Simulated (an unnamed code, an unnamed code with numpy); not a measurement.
## AlAs: Seebeck coefficient, 300 K against p-type doping, fitted and tested on a withheld row

System: AlAs, 1 Al and 1 As in the cell, space group F-43m. Cell as run: a = 4.003, b = 4.003, c = 4.003 Å, angles 60.0, 60.0, 60.0°, 2 atoms. From the study “AlAs: band edges, effective masses and transport”.

Method: DFT PBE, scalar-relativistic, plane waves, norm-conserving pseudopotentials (unnamed code). Settings shared by all rows: cutoff 1142.88 eV, Gaussian occupations. The valence top is 3-fold degenerate, so holes have several branches whose masses depend on direction. Spin–orbit coupling, left out here, would split a branch off, which lowers the hole density of states and the p-type Seebeck coefficient. Semilocal functionals usually give gaps that are too small, and light masses that are too light along with them. Spin–orbit coupling is left out, which can shift and split bands of the heavier elements. The cell is held at the given size, where this functional leaves a pressure of 2.6 GPa; gaps, masses and elastic constants belong to that cell.

Boltzmann transport in rigid bands with a constant relaxation time, without phonon drag. Mean of the diagonal.

Computed values, one withheld:

```csv
p-type doping (cm⁻³),"Seebeck coefficient, 300 K (μV/K)"
1.000e17,794.3
1.000e18,595.9
3.000e18,501.4
1.000e19,398.1
3.000e19,?
1.000e20,204.3
3.000e20,117.3
1.000e21,52.1
```

Choose a law, fit it, and give the withheld Seebeck coefficient, 300 K (p-type doping = 3.000e19 cm⁻³).

**Law.** For a non-degenerate semiconductor the Seebeck coefficient moves by (k/e) ln 10 = 198 μV/K for each decade of carriers, a straight line in log10 n. Only rows with |S| over 200 μV/K (a picked bound, near the onset of degeneracy) and past any maximum of |S| are used. In symbols, S = c0 + c1 log10 n, with Seebeck coefficient, 300 K in μV/K.

**Fit.** Least squares on 5 rows: the means are 18.4954 for log10 n and 498.8 for the value; the sums about the means are Sxx = 5.00042 and Sxy = -983.96. So c1 = Sxy/Sxx = -196.775 and c0 = 498.8 − c1 × 18.4954 = 4138.24.

```csv
p-type doping (cm⁻³),log10 n,computed,fit,computed − fit
1.000e17,17,794.3,793.06,1.24
1.000e18,18,595.9,596.29,-0.39
3.000e18,18.477,501.4,502.43,-1.03
1.000e19,19,398.1,399.51,-1.41
1.000e20,20,204.3,202.74,1.56
```

The slope is -197 μV/K a decade, 99 % of the non-degenerate 198.

**Prediction.** At p-type doping = 3.000e19 cm⁻³, log10 n = 19.477, so the law predicts 305.65 μV/K. The computed value is 304.7 μV/K, 0.95 below the prediction (0.3 % of it). The row lies between fitted rows, so this is an interpolation. The miss is smaller than the rms residual of the fit, 1.20.

Wall times in the study that this comes from, which may hold more runs than are used here (unnamed code, PBE, AlAs, 2 atoms, cutoff 1142.9 eV), all on 4 threads of Arm Neoverse V1, shared host:

| run | k-mesh | dense mesh | wall time |
| --- | --- | --- | --- |
| SCF | 6×6×6 | – | 1.1 s |
| SCF | 8×8×8 | – | 2.6 s |
| SCF, dense-mesh levels and bands, from a saved state | 8×8×8 | 16×16×16 | 11 s |
| SCF and states at listed k-points, from a saved state | 8×8×8 | – | 14 s |

[Launcher and loader lines and one remark on files are left out of these logs.]

[Logs are printed without paths, hosts, clocks, repeated set-up lines and the standing remarks that a program may print on its own settings, such as how far it seeks lower states.]

[Hosts, paths, dates, database ids (printed as entryN), source tags and the programs' standing remarks are cut or masked in the printed files.]
